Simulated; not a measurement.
# Charge state 0 of Sc_C in C (Fd-3m), part 2 of 2

One charge state (0) of a substitutional impurity in C (Fd-3m), run in a cell of 128 host atoms with 1 C taken out and 1 Sc put in.

Plane-wave PAW DFT, PBEsol; relaxation and single points of a defect supercell.

So far: Set-up; Relaxation, PBEsol.

**3. Levels and charges at this geometry**

Level of this step: plane-wave PAW DFT, PBEsol; single point of a neutral defect supercell on the structure relaxed with PBEsol; PAW set soft_1.

The relaxed structure is kept and the sampling changed to a 2×2×2 shifted mesh. This run also reports how far each state near the gap is spread, and the spin density at the nuclei.

The sampling is now a 2×2×2 shifted mesh.

Contents of q0_M1.point/input.yaml:

```yaml
crystal:
  checkpoint: "../q0_M1.relax.run"
  host: checkpoint
basis:
  ecutwfc: 420
  xc_grid: 2
hamiltonian:
  xc: pbesol
  pseudopotentials: { kind: paw, paw: { folder: soft_1 }, xc_functional: pbe }
kpoints:
  mp_grid: { grid: [2, 2, 2], shift: [0.5, 0.5, 0.5] }
magnetization:
  spin_polarized: true
  initial_magnetization: 1
  spin_locking: { lock_magnetization: hard }
scf:
  occupations: { method: fermi_dirac, width: 0.01 }
  max_iter: 60
output:
  forces: true
  eigenvalues: true
  charged_corrections:
    epsilon: 5.87
    static_epsilon: 5.87
    defect_position: [0.5, 0.5, 0.5]
  eigenstates: { localisation: true }
  populations: true
  efg: {}
checkpoint:
  read: "../q0_M1.relax.run"
  write: "../q0_M1.point.run"
  compress: false
  write_wavefunctions: false
  write_every: 100000
```

Command:

```
dft run input.yaml --threads 4 --pin off --max-ram 15073MiB --backend cpu --events-out ev --progress --plain --runs-dir out
```

Numbers of over 12 decimals in the logs are rounded to 6 here.

The program printed:

```text
[...]
crystal.checkpoint: the structure is that of <dir>, a `relax` run, at its step 16: its result, under pbesol at a charge of 0 e; 128 atoms read, 0 with a starting moment; crystal.structure_sha256 for this input is
[...]
Crystal: 128 atoms, lattice volume = 718.100 Å³
Basis set: ecut = 420 eV, 14163 PW (Γ), exchange–correlation on 144×144×144 points (8 copies of the dense FFT grid, shifted against one another)
Bands: 388, of which v1, the nominal top of the filled ones, is band 260 counted from 1 (259 counted from 0)
Symmetry: 1 space group operations
[...]
k-points: 4 of 8 (time reversal used)
[...]
Stability of the state it starts from, as read at its close in the collinear treatment: not read negative (Ritz values of 1 − χ₀K, real part plus size of imaginary part, from 1.1 to 2.3, by its mixing steps under no symmetry); [...]
Starting moments: Σ|m| = 1 μB on 128 of 128 sites; this step starts from the density that it was given
[...]
iter 1 solved again at ethr=6.53e-6 eV; its pass at ethr=3.10e-3 eV (dr2=3.39e-2 eV) is discarded
[...]
SCF iter   8: F=-33426.322915 eV  HF=-33426.322915 eV  |F-HF|=1.42e-9  |Δ(HF+E_count)|=   2.98e-9  Δρ=3.55e-7 (↑2.98e-7 ↓3.55e-7)  dr2=2.46e-9  dr2_m=2.23e-10  M=1.000 μB ∫|m|=1.090 μB  ethr=8.14e-12  ⟨swp⟩=3.1  Hψ=5410  notcnv=0
SCF 1 converged in 8 iterations: F = -33426.322915 eV  dr2 = 2.46e-9
[...]
SCF converged after 8 iterations
[...]
Magnetization: 1.0000 μB (260.0000 up, 259.0000 down)
Absolute magnetization: 1.0947 μB (∫|ρ↑−ρ↓|, with the PAW one-centre terms)
[...]
Per-site moments (μB) at R_I (Å): [(-4.3674652788585945e-5, 0.634249), (0.000386468, 0.633932), (-8.985331261184781e-6, 0.633077), [... 125 left out ...]
Free energy (F): -33426.322915 eV
[...]
Internal energy: -33426.322915 eV  (E = F + TS)
E sigma→0 (E₀):  -33426.322915 eV
Fermi energy:    14.887647 (↑ 16.284123, ↓ 14.772710) eV
[...]
--- Forces (eV/Å), atoms counted from 1 ---
  atom   1  C      0.03271736     0.03274684     0.03152838
  atom   2  C     -0.03455852    -0.03483574    -0.03386646
  [... 51 atoms left out ...]
  atom  54  C     -0.27562233     0.16906022    -0.04038775
  atom  55  C      0.17696697    -0.03903560    -0.05656961
  [... 22 atoms left out ...]
  atom  78  C      0.16730501    -0.27847827    -0.03474401
  [... 4 atoms left out ...]
  atom  83  C      0.04211987     0.04368486     0.04911212
  atom  84  C     -0.05930441    -0.05288837     0.00968337
  atom  85  Sc     0.06143129     0.06539704    -0.11327409
  atom  86  C     -0.10131051    -0.10232756    -0.06338188
  atom  87  C      0.06189802     0.06261078    -0.01241145
  [... 5 atoms left out ...]
  atom  93  C      0.05816078    -0.01394736     0.05226528
  [... 23 atoms left out ...]
  atom 117  C     -0.01432942     0.05760690     0.05112422
  [... 11 atoms left out ...]
  max |Σ_I F_I| component: 4.48e-5 eV/Å
--- PAW observables at the nuclei: V_zz in 10²¹ V/m², potentials from the cell's mean, atoms counted from 1 ---
  [... 106 lines on atoms farther from the defect left out ...]
  atom  54  C  V_zz =    -3.774816   η = 0.2731   by run symmetry: allowed
            electrostatic potential = -420.970679 V   contact ρ = 860.328319 e/Å³   contact ρ_s (e/Å³): all electrons +0.117635, valence +0.358462
  atom  55  C  V_zz =    +0.516121   η = 0.6779   by run symmetry: allowed
[...]
atom  78  C  V_zz =    -3.770916   η = 0.2733   by run symmetry: allowed
[...]
atom  83  C  V_zz =    -0.860037   η = 0.5666   by run symmetry: allowed
[...]
atom  84  C  V_zz =    -5.540240   η = 0.1816   by run symmetry: allowed
[...]
atom  85  Sc V_zz =    -2.696884   η = 0.0396   by run symmetry: allowed
[...]
atom  86  C  V_zz =    -4.776643   η = 0.0151   by run symmetry: allowed
[...]
atom  87  C  V_zz =    -0.784175   η = 0.3192   by run symmetry: allowed
[...]
atom  93  C  V_zz =    -0.663567   η = 0.2314   by run symmetry: allowed
[...]
atom 117  C  V_zz =    -0.663848   η = 0.2324   by run symmetry: allowed
[...]
--- Band table (eV; the first three rows and the last of 8) ---
[...]
[... further k-points left out ...]
--- Löwdin populations: 128 sites ---
  site symbol       q [e]    m [muB]
     0      C      3.9872    -0.0001
     1      C      3.9876     0.0007
  [... 51 atoms left out ...]
    53      C      4.0801     0.2644
    54      C      3.9837     0.0025
  [... 22 atoms left out ...]
    77      C      4.0799     0.2648
  [... 4 atoms left out ...]
    82      C      3.9900     0.0032
    83      C      4.1789     0.0265
    84     Sc     10.4431     0.1912
    85      C      4.2507     0.0000
    86      C      3.9813     0.0012
  [... 5 atoms left out ...]
    92      C      3.9763     0.0016
  [... 23 atoms left out ...]
   116      C      3.9763     0.0016
  [... 11 atoms left out ...]
  spilling = 0.003284 (of n_electrons = 519.000000)
```

Wall time 3.9 min (4 threads of Arm Neoverse V2, shared host); peak memory 5.7 GiB.

Reading the cycles: dr2 is the Hartree energy of the density residual (eV), the measure of convergence; HF is the Harris–Foulkes estimate of the energy, which meets the free energy F at convergence.

Under PBEsol at a 2×2×2 shifted mesh the largest force component on this structure is 0.28 eV/Å, so it isn't at rest in these settings.

From eigenstates.tsv, first k-point; energies on the run's zero. The participation number counts the atoms that a state is spread over, of 128; bands count from 0.

```
spin  band  energy (eV)  occupation  participation  largest share on  share
down   253       12.824        1.00          109.6               C86   0.03
down   254       13.288        1.00          104.9              Sc85   0.02
down   255       13.355        1.00          115.4               C78   0.01
down   256       13.514        1.00           13.3               C54   0.13
down   257       14.073        1.00            7.3               C86   0.33
down   258       14.473        1.00            8.3               C84   0.27
down   259       15.084        0.00            8.5               C78   0.20
down   260       17.974        0.00           12.7              Sc85   0.27
down   261       17.998        0.00           20.5              Sc85   0.20
down   262       18.196        0.00           70.1              Sc85   0.08
down   263       18.233        0.00          100.4              Sc85   0.03
  up   254       13.146        1.00           18.3               C54   0.14
  up   255       13.321        1.00           60.3               C84   0.09
  up   256       13.321        1.00          105.2               C54   0.03
  up   257       14.014        1.00            6.4               C86   0.36
  up   258       14.366        1.00            7.6               C84   0.30
  up   259       14.600        1.00            9.6               C78   0.19
  up   260       17.929        0.00           10.2              Sc85   0.30
  up   261       17.929        0.00           14.6              Sc85   0.25
  up   262       18.169        0.00           62.5              Sc85   0.08
  up   263       18.210        0.00           87.0              Sc85   0.05
  up   264       18.256        0.00          108.2              Sc85   0.04
```

Under PBEsol at the first k-point of a 2×2×2 shifted mesh, the highest filled state is spin up, spread over 10 of 128 atoms, and the lowest empty one, 0.48 eV above it, is spin down, spread over 9 of 128 atoms.

Valence electrons by atom (Löwdin), nearest atoms first, with the excess over far atoms of the same element, which can also hold differences between inequivalent host sites (the log counts sites from 0):

```
atom  distance from the centre (Å)  electrons  excess
Sc85                          0.40     10.443       -
 C86                          1.66      4.251   0.263
 C84                          1.84      4.179   0.191
 C54                          1.99      4.080   0.092
 C78                          1.99      4.080   0.092
 C93                          2.52      3.976  -0.011
C117                          2.52      3.976  -0.011
 C87                          2.52      3.981  -0.006
```

The largest moments in the atoms' spheres: C78 0.13, C54 0.13, Sc85 0.11, C72 0.02, C24 0.02, C84 0.01 μB.

Isotropic hyperfine couplings from the contact spin densities (Fermi contact term with core polarisation, no dipolar part), the largest:

| atom | isotope | distance from the centre (Å) | contact spin density (e/Å³) | A (MHz) |
| --- | --- | --- | --- | --- |
| C24 | 13C | 3.92 | 0.129 | 21.6 |
| C72 | 13C | 3.92 | 0.129 | 21.6 |
| C78 | 13C | 1.99 | 0.118 | 19.6 |
| C54 | 13C | 1.99 | 0.118 | 19.6 |
| C70 | 13C | 3.92 | 0.0687 | 11.4 |
| C22 | 13C | 3.92 | 0.0685 | 11.4 |
| C102 | 13C | 3.93 | 0.0604 | 10.1 |
| C30 | 13C | 3.93 | 0.0603 | 10.0 |
| C5 | 13C | 5.03 | 0.0578 | 9.6 |
| C79 | 13C | 2.56 | -0.0415 | -6.9 |

**4. What came out**

```
charge                                                                 : 0
total moment                                                           : 1.00 μB, locked in the input
energy gained in the first finished relaxation of this state as set up : 22.27 eV, from the randomly displaced start
largest displacement from the ideal sites                              : 0.45 Å
neighbours of Sc85                                                     : C 1.85, C 1.85, C 1.89, C 2.04, C 2.24, C 2.24 Å
move of Sc85 off its site                                              : 0.40 Å
highest filled state at the first k-point                              : spin up, spread over 10 of 128 atoms
lowest empty state at the first k-point                                : 0.48 eV above it, spin down, spread over 9 of 128 atoms
```

**Reading.** At charge 0 the cell relaxes by 22.27 eV from its start (a figure that depends in part on that start) in its first finished relaxation; after the last one (PBEsol) atoms stand up to 0.45 Å from the ideal sites; at the first k-point the highest filled state is spread over 10 of 128 atoms and the lowest empty one lies 0.48 eV above it. place-levels (PBEsol) holds charge 0 at 1 μB, and puts (+1/0) at 0.51 eV and (0/−1) at 1.71 eV above the valence top, with a gap of 4.02 eV. The energy fell by 22.272 eV from the randomly displaced start; against the sites as typed, C78 ends farthest off, by 0.45 Å. Keep in mind: PBEsol makes the gap too small and tends to spread out bound carriers; force components of up to 0.28 eV/Å remain in a run at the final settings.

[Logs are printed without paths, hosts, clocks, repeated set-up lines and the standing remarks that a program may print on its own settings, such as how far it seeks lower states.]

[Hosts, paths, dates, database ids (printed as entryN), source tags and the programs' standing remarks are cut or masked in the printed files.]

[A defect's name tells the site on which it was built; relaxed atoms can leave that site.]

[For some hosts the program warned that the k-mesh of the response run may be too coarse for force constants and the static dielectric constant; such warnings are not shown here.]
